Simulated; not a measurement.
# Screening in Cs2SnBr6 (Fm-3m)

How strongly does Cs2SnBr6 (Fm-3m) screen? Routes: perturbation theory, a sum over states and the RPA step of G0W0.

Main program and level: unnamed code; linear response on LDA, plane waves, PAW.

**1. The structure**

Symmetry: Fm-3m, No. 225, cubic system. Conventional cell: a = 10.986 Å, b = 10.986 Å, c = 10.986 Å, α = 90.00°, β = 90.00°, γ = 90.00°. Nearest to Cs lie 12 Br at 3.89 Å. Nearest to Sn lie 6 Br at 2.63 Å. Nearest to Br lie 1 Sn at 2.63 Å and 4 Cs at 3.89 Å. Farther neighbours and most contacts between anions are not listed.

The cell and positions are those that the Materials Project relaxed with its own functionals (PBE, PBE+U or r2SCAN), kept fixed. Spin-orbit coupling is left out unless a step names it. The default PAW set here is soft_2. Its files were made with PBE.

**2. Response to a homogeneous field**

ε∞ sets how strongly the crystal screens. Perturbation theory gives it with local fields and without a sum over empty bands.

This step: dielectric response by perturbation theory, LDA, plane waves, PAW.

input.yaml

```yaml
crystal:
  lattice:
    - [0.0, 5.4931416073, 5.4931416073]
    - [5.4931416073, 0.0, 5.4931416073]
    - [5.4931416073, 5.4931416073, 0.0]
  atoms:
    - { symbol: Cs, position: [0.75, 0.75, 0.75] }
    - { symbol: Cs, position: [0.25, 0.25, 0.25] }
    - { symbol: Sn, position: [0.0, 0.0, 0.0] }
    - { symbol: Br, position: [0.23935161, 0.23935161, 0.76064839] }
    - { symbol: Br, position: [0.76064839, 0.76064839, 0.23935161] }
    - { symbol: Br, position: [0.76064839, 0.23935161, 0.23935161] }
    - { symbol: Br, position: [0.23935161, 0.76064839, 0.23935161] }
    - { symbol: Br, position: [0.23935161, 0.76064839, 0.76064839] }
    - { symbol: Br, position: [0.76064839, 0.23935161, 0.76064839] }
kpoints:
  mp_grid: { grid: [4, 4, 4] }
hamiltonian:
  xc: lda
scf:
  occupations: { method: fixed }
dielectric: {}
```

Run with:

```sh
> dft run input.yaml --threads 3 --pin off --max-ram 92160MiB --backend cuda --events-out ev --progress --plain --runs-dir out --devices 1 --max-vram 13GiB  # rebuilt from the run's record
```

Numbers of over 12 decimals in the logs are rounded to 6 here.

Log:

```text
GPUs: using 1 of 1 available (devices: 1).
Engine: dft, x86_64-unknown-linux-gnu
Pseudopotentials: kind: paw
Pseudopotential: Cs, paw, valence charge 9, recommended cutoff 420 eV (normal), Cs.paw
Pseudopotential: Sn, paw, valence charge 14, recommended cutoff 420 eV (normal), Sn.paw
Pseudopotential: Br, paw, valence charge 7, recommended cutoff 420 eV (normal), Br.paw
Functional definition: SPW92
  exchange = slater_x
  correlation = pw_c
device memory: the entry about to start is reckoned to put 4.5 GiB on a device that reports 22.8 GiB free (of which the cap on the GPU budget leaves the run 13.0 GiB)
GPU FFT provider: cuFFT
GPU libraries: cuBLAS 13.8.2, cuFFT 12.4.0, cuSOLVER 12.3.4
Crystal: 9 atoms, lattice volume = 331.507 Å³
Basis set: ecut = 420 eV, 6423 PW (Γ), exchange–correlation on 108×108×108 points (8 copies of the dense FFT grid, shifted against one another)
Bands: 46, of which v1, the nominal top of the filled ones, is band 37 counted from 1 (36 counted from 0)
Symmetry: 48 space group operations
k-points: 13 of 64 (irreducible under 8 space group operations, time reversal used)
Non-local potential: Cs, projectors of the file, l = 0: 3, l = 1: 2, l = 2: 2, l = 3: 2
Non-local potential: Sn, projectors of the file, l = 0: 2, l = 1: 2, l = 2: 2, l = 3: 2
Non-local potential: Br, projectors of the file, l = 0: 2, l = 1: 2, l = 2: 2
PAW form: soft (Blöchl's): semilocal exchange-correlation on the pseudo side does not see the compensation charge
PAW frozen core: Cs, regenerated for the run's functional, and the local potential with it (the file was generated under x = pbe(κ = 0.804, μ = 0.219515), c = pbe(β = 0.066725))
PAW frozen core: Sn, regenerated for the run's functional, and the local potential with it (the file was generated under x = pbe(κ = 0.804, μ = 0.219515), c = pbe(β = 0.066725))
PAW frozen core: Br, regenerated for the run's functional, and the local potential with it (the file was generated under x = pbe(κ = 0.804, μ = 0.219515), c = pbe(β = 0.066725))
PAW one-centre angular grid: Cs, 194 points (default); XC on 64 Gauss nodes
PAW one-centre angular grid: Sn, 590 points (default); XC on 64 Gauss nodes
PAW one-centre angular grid: Br, 110 points (default); XC on 64 Gauss nodes
Initial density: superposition of atomic densities (neutral atoms: chi_scale 0, normalization atom), corrected by the library's trained network
Initial wavefunctions: pseudopotential atomic-orbital guess
GPU buffer pool allocated for 157464 grid points (all kernels)
GPU transforms: local potential and band sums: pruned to the plane-wave sphere, on 54×54×54
Functional: x = slater, c = lda
SCF iter   1: F=—  HF=-33063.482515 eV  |F-HF|=—  |Δ(HF+E_count)|=         —  Δρ=4.44e-3  dr2=4.31e-2  ethr=1.77e-3  ⟨swp⟩=5.0  Hψ=2320  notcnv=0  defer=83
preconditioner: auto → Resta (q_TF=auto, 2.125 Å⁻¹)  ε∞=3.2  [insulator: Δε(μ)=1.199 eV  Ē_g=10.650 eV  n_scr=58 (ndim 8)  ℏωp=15.8 eV  f_vac=0.030  ε∞_Penn≈3.2]
SCF iter   2: F=—  HF=-33063.480079 eV  |F-HF|=—  |Δ(HF+E_count)|=   2.44e-3  Δρ=2.28e-3  dr2=1.29e-2  ethr=5.82e-5  ⟨swp⟩=3.1  Hψ=1119  notcnv=0  defer=88
SCF iter   3: F=—  HF=-33063.477588 eV  |F-HF|=—  |Δ(HF+E_count)|=   2.49e-3  Δρ=3.42e-4  dr2=8.53e-4  ethr=1.74e-5  ⟨swp⟩=3.2  Hψ=981  notcnv=0  defer=89
SCF iter   4: F=—  HF=-33063.477463 eV  |F-HF|=—  |Δ(HF+E_count)|=   1.25e-4  Δρ=1.32e-4  dr2=8.40e-5  ethr=1.15e-6  ⟨swp⟩=2.0  Hψ=868  notcnv=0  defer=89
SCF iter   5: F=—  HF=-33063.477492 eV  |F-HF|=—  |Δ(HF+E_count)|=   2.88e-5  Δρ=4.20e-5  dr2=9.00e-6  ethr=1.14e-7  ⟨swp⟩=2.0  Hψ=1028  notcnv=0  defer=87
SCF iter   6: F=—  HF=-33063.477697 eV  |F-HF|=—  |Δ(HF+E_count)|=   2.05e-4  Δρ=9.81e-6  dr2=5.06e-7  ethr=1.22e-8  ⟨swp⟩=2.8  Hψ=1036  notcnv=0  defer=85
SCF iter   7: F=—  HF=-33063.477697 eV  |F-HF|=—  |Δ(HF+E_count)|=   2.62e-7  Δρ=2.71e-6  dr2=3.89e-8  ethr=6.84e-10  ⟨swp⟩=2.0  Hψ=968  notcnv=0  defer=84
SCF iter   8: F=—  HF=-33063.477697 eV  |F-HF|=—  |Δ(HF+E_count)|=   1.01e-8  Δρ=4.40e-7  dr2=1.20e-9  ethr=5.26e-11  ⟨swp⟩=2.0  Hψ=1043  notcnv=0  defer=85
SCF iter   9: F=-33063.477697 eV  HF=-33063.477697 eV  |F-HF|=7.28e-12  |Δ(HF+E_count)|=  3.71e-10  Δρ=6.34e-8  dr2=2.21e-11  ethr=1.00e-12  ⟨swp⟩=19.1  Hψ=3665  notcnv=0
SCF 1 converged in 9 iterations: F = -33063.477697 eV  dr2 = 2.21e-11
  greatest PAW one-centre occupation: 0.994 electrons in one spin orbital (limit 2), on the Sn atom at site 2 (counted from 0), in its partial waves of l = 2
the response reads at least the filled bands of the reference SCF and the lowest empty band at each k-point, and that SCF's band table does not vouch for those bands. The notice of the band table in this run's record says why
device memory: the entry about to start is reckoned to put 1.3 GiB on a device that reports 21.3 GiB free (of which the cap on the GPU budget leaves the run 12.9 GiB)
NSCF: frozen V_eff on 1 k-points
device memory: the entry about to start is reckoned to put 0.1 GiB (of the 0.2 GiB reckoned in all, the device holds 0.1 GiB already) on a device that reports 19.7 GiB free (of which the cap on the GPU budget leaves the run 12.9 GiB)
device memory: the entry about to start is reckoned to put 2.7 GiB (of the 2.8 GiB reckoned in all, the device holds 0.1 GiB already) on a device that reports 19.6 GiB free (of which the cap on the GPU budget leaves the run 12.9 GiB)
DFPT response loops at Γ: preconditioner auto → Resta (q_TF=auto, 2.125 Å⁻¹)  ε∞=7.0 (no band partly filled); β = 1.00, the filter's whole step (`scf.mixing.beta` (0.50) is not read by the response loops at its default; to damp them type it under 1.00, their step now; it binds the ground state too); Broyden in place of MSR1
── the response to a field inside a basis, on 4×4×4 k-points: an SCF that follows is theirs, and a resumed run solves both again ──
device memory: the entry about to start is reckoned to put 0.6 GiB on a device that reports 20.9 GiB free (of which the cap on the GPU budget leaves the run 12.9 GiB)
GPU FFT provider: cuFFT
GPU libraries: cuBLAS 13.8.2, cuFFT 12.4.0, cuSOLVER 12.3.4
Bands: 38, of which v1, the nominal top of the filled ones, is band 37 counted from 1 (36 counted from 0)
k-points: 10 of 64 (irreducible under 12 space group operations)
Initial density: handed on by an earlier stage of this run
Initial wavefunctions: pseudopotential atomic-orbital guess (no wavefunctions were taken with the density)
GPU buffer pool allocated for 157464 grid points (all kernels)
GPU transforms: band sums: pruned to the plane-wave sphere, on 54×54×54
Eigensolver: Dense (10 Hₖ)
SCF iter   1: F=—  HF=-33063.307788 eV  |F-HF|=—  |Δ(HF+E_count)|=         —  Δρ=1.82e-4  dr2=7.45e-5  ethr=1.00e-1
preconditioner: auto → Resta (q_TF=auto, 2.125 Å⁻¹)  ε∞=6.2  [insulator: Δε(μ)=1.410 eV  Ē_g=6.954 eV  n_scr=58 (ndim 8)  ℏωp=15.8 eV  f_vac=0.023  ε∞_Penn≈6.2]
SCF iter   2: F=—  HF=-33063.307798 eV  |F-HF|=—  |Δ(HF+E_count)|=   9.92e-6  Δρ=1.07e-4  dr2=2.84e-5  ethr=1.01e-7
SCF iter   3: F=—  HF=-33063.307805 eV  |F-HF|=—  |Δ(HF+E_count)|=   7.03e-6  Δρ=1.04e-5  dr2=3.77e-7  ethr=3.84e-8
SCF iter   4: F=-33063.307805 eV  HF=-33063.307805 eV  |F-HF|=2.43e-8  |Δ(HF+E_count)|=   2.07e-7  Δρ=3.62e-6  dr2=5.83e-8  ethr=5.09e-10
SCF 1 converged in 4 iterations: F = -33063.307805 eV  dr2 = 5.83e-8
device memory: the entry about to start is reckoned to put 0.1 GiB (of the 0.2 GiB reckoned in all, the device holds 0.1 GiB already) on a device that reports 20.6 GiB free (of which the cap on the GPU budget leaves the run 12.9 GiB)
device memory: the entry about to start is reckoned to put 3.8 GiB (of the 3.9 GiB reckoned in all, the device holds 0.1 GiB already) on a device that reports 20.3 GiB free (of which the cap on the GPU budget leaves the run 12.5 GiB)
DFPT response loops at Γ: preconditioner auto → Resta (q_TF=auto, 2.125 Å⁻¹)  ε∞=6.5 (no band partly filled); β = 1.00, the filter's whole step (`scf.mixing.beta` (0.50) is not read by the response loops at its default; to damp them type it under 1.00, their step now; it binds the ground state too); Broyden in place of MSR1
SCF converged after 9 iterations
Free energy (F): -33063.477697 eV
Harris-Foulkes:  -33063.477697 eV  (|F-HF|=7.28e-12)
Internal energy: -33063.477697 eV  (E = F + TS)
E sigma→0 (E₀):  -33063.477697 eV
Fermi energy:    2.224317 eV
--- Per-component energies (eV) ---
  E_band       = -412.242153
  E_kinetic    = 1274.541298
  E_local      = -3736.984759  (includes V_loc(G=0)·N_el)
  E_nonlocal   = 469.731594
  E_hartree    = 1521.304398
  E_xc         = -2288.823537
  E_vxc        = -977.629730  (∫ρ·V_xc dr)
  E_paw        = -26771.566052  (= ΣΔE_a)
  E_vpaw       = -484.509471  (= ΣTr[D̂ρ^β])
  E_aug_tail   = -0.000004  (compensation charges beyond the density's cutoff)
  E_ewald      = -3533.885714
  E_core_change = 2.205079  (= ΣΔE_core)
  E_smearing   = -0.000000  (= −TS)
  E_closure    = -0.000000  (closes the sum)
  Σ components = -33063.477697   (vs F -33063.477697, Δ=0.00e0)
--- Band table (eV; the first three rows and the last of 13) ---
  k-point 0: bands = [... 33 lower, 1.8131, 2.2243, 2.2243, 2.2243, 3.4628, 6.9097, 7.2625, 7.2625, ... 5 higher]
  k-point 1: bands = [... 33 lower, 1.8019, 2.0741, 2.0741, 2.1216, 3.9174, 7.1339, 7.4661, 7.8092, ... 5 higher]
  k-point 2: bands = [... 33 lower, 1.7765, 1.9682, 1.9849, 1.9849, 4.3310, 6.9218, 8.2011, 8.4557, ... 5 higher]
  k-point 12: bands = [... 33 lower, 1.5773, 1.6154, 1.9397, 1.9397, 4.5912, 7.8851, 8.2943, 8.2943, ... 5 higher]
--- Dielectric response (ions clamped): 3 representative field directions + reference, inside a basis on a mesh of 64 k-points (Σ response iterations 18) ---
  ε∞ (high-frequency dielectric tensor):
        3.517789    -0.000000     0.000000
       -0.000000     3.517789     0.000000
        0.000000     0.000000     3.517789
  Born effective charges Z* (e; rows j = field, columns β = displacement):
    site 0:
         1.34719   -0.00000    0.00000
         0.00000    1.34719   -0.00000
         0.00000    0.00000    1.34719
    site 1:
         1.34719   -0.00000    0.00000
         0.00000    1.34719    0.00000
         0.00000   -0.00000    1.34719
    site 2:
         3.36440   -0.00000    0.00000
         0.00000    3.36440    0.00000
         0.00000   -0.00000    3.36440
    site 3:
        -0.73214    0.00000   -0.00000
        -0.00000   -0.73214    0.00000
         0.00000    0.00000   -1.56511
    site 4:
        -0.73214    0.00000    0.00000
        -0.00000   -0.73214    0.00000
        -0.00000    0.00000   -1.56511
    site 5:
        -1.56511   -0.00000   -0.00000
        -0.00000   -0.73214    0.00000
        -0.00000    0.00000   -0.73214
    site 6:
        -0.73214    0.00000    0.00000
         0.00000   -1.56511    0.00000
         0.00000    0.00000   -0.73214
    site 7:
        -1.56511   -0.00000   -0.00000
        -0.00000   -0.73214   -0.00000
         0.00000   -0.00000   -0.73214
    site 8:
        -0.73214    0.00000   -0.00000
         0.00000   -1.56511   -0.00000
        -0.00000   -0.00000   -0.73214
  Z* charge neutrality: 4.135e-3 e pre-enforcement
  solved inside a basis spanned on kpoints, on 4×4×4 k-points, its susceptibility summed on 8×8×8: ε∞ is read to err by 1.9e-2, Z* by 2.1e-2 e (field_mesh: kpoints solves on kpoints); Z* is corrected for what the basis lacks
```

Run time: 34 s. Hardware: 1 × NVIDIA H100 80GB HBM3 (shared by 6 runs) with 3 threads of AMD EPYC 7R13 (Zen 3), shared host; peak memory 2.1 GiB; 61 s of CPU time.

In the SCF lines HF is the Harris–Foulkes energy and dr2 the Hartree energy of the density residual, in eV; the loop may stop once dr2 is under the threshold and the program's other checks hold. Hψ counts applications of the Hamiltonian.

This step gave:

| Property | Result |
| --- | --- |
| stated error of ε∞ | 0.019 |

One over ε∞ averages 0.28, near the quarter of exact exchange in PBE0.

High-frequency dielectric tensor:

```
3.52 0.00 0.00
0.00 3.52 0.00
0.00 0.00 3.52
```

Born effective charge (e), principal values of the symmetric part by kind of site:

```
atom  atoms with these values    low  middle   high   mean
 Cs1                        2   1.35    1.35   1.35   1.35
 Sn3                        1   3.36    3.36   3.36   3.36
 Br4                        6  -1.57   -0.73  -0.73  -1.01
```

In full for Cs1:

```
1.35 0.00 0.00
0.00 1.35 0.00
0.00 0.00 1.35
```

**3. Independent-particle spectrum**

The independent-particle spectrum shows where the oscillator strength lies, before excitons and local fields.

This step: independent-particle optics on LDA, plane waves, PAW.

input.yaml, as its differences from that of step 2:

```diff
@@ -21,2 +21,4 @@
   occupations: { method: fixed }
-dielectric: {}
+  n_extra_bands: 227
+output:
+  optics: { e_range: [0, 25], de: 0.1, sigma: 0.2 }
```

Log:

```text
[...]
GPUs: using 1 of 1 available (devices: 1).
[...]
GPU FFT provider: cuFFT
GPU libraries: cuBLAS 13.8.2, cuFFT 12.4.0, cuSOLVER 12.3.4
Crystal: 9 atoms, lattice volume = 331.507 Å³
Basis set: ecut = 420 eV, 6423 PW (Γ)
Bands: 264, of which v1, the nominal top of the filled ones, is band 37 counted from 1 (36 counted from 0)
Symmetry: 48 space group operations
[...]
k-points: 8 of 64
[...]
GPU buffer pool allocated for 157464 grid points (all kernels)
[...]
SCF iter   1: F=—  HF=-33063.490279 eV  |F-HF|=—  |Δ(HF+E_count)|=         —  Δρ=4.26e-3  dr2=3.77e-2  ethr=1.77e-3  ⟨swp⟩=5.0  Hψ=7394  notcnv=0  defer=1796
[...]
SCF iter  10: F=-33063.477705 eV  HF=-33063.477705 eV  |F-HF|=1.46e-11  |Δ(HF+E_count)|=  2.18e-11  Δρ=8.28e-9  dr2=2.80e-13  ethr=1.00e-12  ⟨swp⟩=18.6  Hψ=28812  notcnv=0
SCF 1 converged in 10 iterations: F = -33063.477705 eV  dr2 = 2.80e-13
[...]
Optics k sum: 0 of 8 k-points
Optics k sum: 1 of 8 k-points
[...]
Optics k sum: 8 of 8 k-points
[...]
SCF converged after 10 iterations
Free energy (F): -33063.477705 eV
[...]
Internal energy: -33063.477705 eV  (E = F + TS)
E sigma→0 (E₀):  -33063.477705 eV
Fermi energy:    2.224317 eV
[...]
--- Band table (eV; the first three rows and the last of 8) ---
  k-point 0: bands = [... 33 lower, 1.8131, 2.2243, 2.2243, 2.2243, 3.4628, 6.9097, 7.2625, 7.2625, ... 223 higher]
  k-point 1: bands = [... 33 lower, 1.8019, 2.0741, 2.0741, 2.1216, 3.9174, 7.1339, 7.4661, 7.8092, ... 223 higher]
  k-point 2: bands = [... 33 lower, 1.7765, 1.9682, 1.9849, 1.9849, 4.3310, 6.9218, 8.2011, 8.4557, ... 223 higher]
  k-point 7: bands = [... 33 lower, 1.5773, 1.6154, 1.9397, 1.9397, 4.5912, 7.8851, 8.2943, 8.2943, ... 223 higher]
```

Wall time 35 s (1 × NVIDIA H100 80GB HBM3 (shared by 6 runs) with 3 threads); peak memory 2.2 GiB.

Numbers from this step:

* ε∞ without local fields (xx, yy, zz): 4.191, 4.191, 4.191
* electrons in the f-sum (xx, yy, zz): 72.43, 72.43, 72.43
* bands in the explicit sum (the static value is completed to all bands): 264

The sum gives ε∞ = 4.19 without local fields.

The ε₂, xx=yy=zz has structure finer than the step of the table below, so its rows give means over 0.5 eV, whole bins alone (the curve runs from 0 to 25 eV). Peaks (eV: height): 2.60: 1.34, 5.20: 5.37, 7.40: 5.51, 10.40: 3.55, 13.20: 2.96.

Independent particles, no local fields, Gaussian width 0.2 eV. The ε₂, xx=yy=zz by photon energy; means over each step:

```
photon energy (eV)  ε₂, xx=yy=zz
               1.0        1.9e-4
               1.5         0.140
               2.0         0.831
               2.5          1.25
               3.0         0.760
               3.5         0.162
               4.0        0.0544
               4.5         0.856
               5.0          4.08
               5.5          3.80
               6.0          3.93
               6.5          5.03
               7.0          5.13
               7.5          4.97
               8.0          4.00
               8.5          2.70
               9.0          2.43
               9.5          2.50
              10.0          3.19
              10.5          3.35
              11.0          2.39
              11.5          2.06
              12.0          2.03
              12.5          2.30
              13.0          2.79
              13.5          2.79
              14.0          2.52
              14.5          1.91
              15.0          1.28
              15.5          1.01
              16.0          1.07
              16.5         0.912
              17.0         0.674
              17.5         0.659
              18.0         0.542
              18.5         0.537
              19.0         0.463
              19.5         0.441
              20.0         0.393
              20.5         0.323
              21.0         0.303
              21.5         0.272
              22.0         0.296
              22.5         0.289
              23.0         0.312
              23.5         0.241
              24.0         0.193
              24.5         0.143
```

The loss function, xx=yy=zz has structure finer than the step of the table below, so its rows give means over 1 eV, whole bins alone (the curve runs from 0 to 25 eV). Peaks (eV: height): 20.3: 2.51, 23.0: 1.50.

Independent particles, no local fields, Gaussian width 0.2 eV. The loss function, xx=yy=zz by photon energy; means over each step:

photon energy (eV), loss function, xx=yy=zz and a bar:
```
        1       0.00 
        2       0.03 
        3       0.05 #
        4       0.00 
        5       0.07 #
        6       0.11 #
        7       0.15 ##
        8       0.26 ###
        9       0.35 #####
       10       0.27 ####
       11       0.40 #####
       12       0.43 ######
       13       0.35 #####
       14       0.38 #####
       15       0.60 ########
       16       0.87 ###########
       17       1.26 #################
       18       1.75 #######################
       19       2.06 ###########################
       20       2.27 ##############################
       21       1.93 #########################
       22       1.36 ##################
       23       1.35 ##################
       24       1.05 ##############
```

[end of part 1 of 2]

[Paths, hosts, dates, memory and timing lines, banners, echoed tables and standing remarks are left out of the program output.]

[Logs are printed without paths, hosts, clocks, repeated set-up lines and the standing remarks that a program may print on its own settings, such as how far it seeks lower states.]

[Runs of the session that timed out or met a known fault of the program may be left out.]

[Cells called generated may have been cut or substituted from an entry of the Crystallography Open Database or the Materials Project.]

[Hosts, paths, dates, database ids (printed as entryN), source tags and the programs' standing remarks are cut or masked in the printed files.]
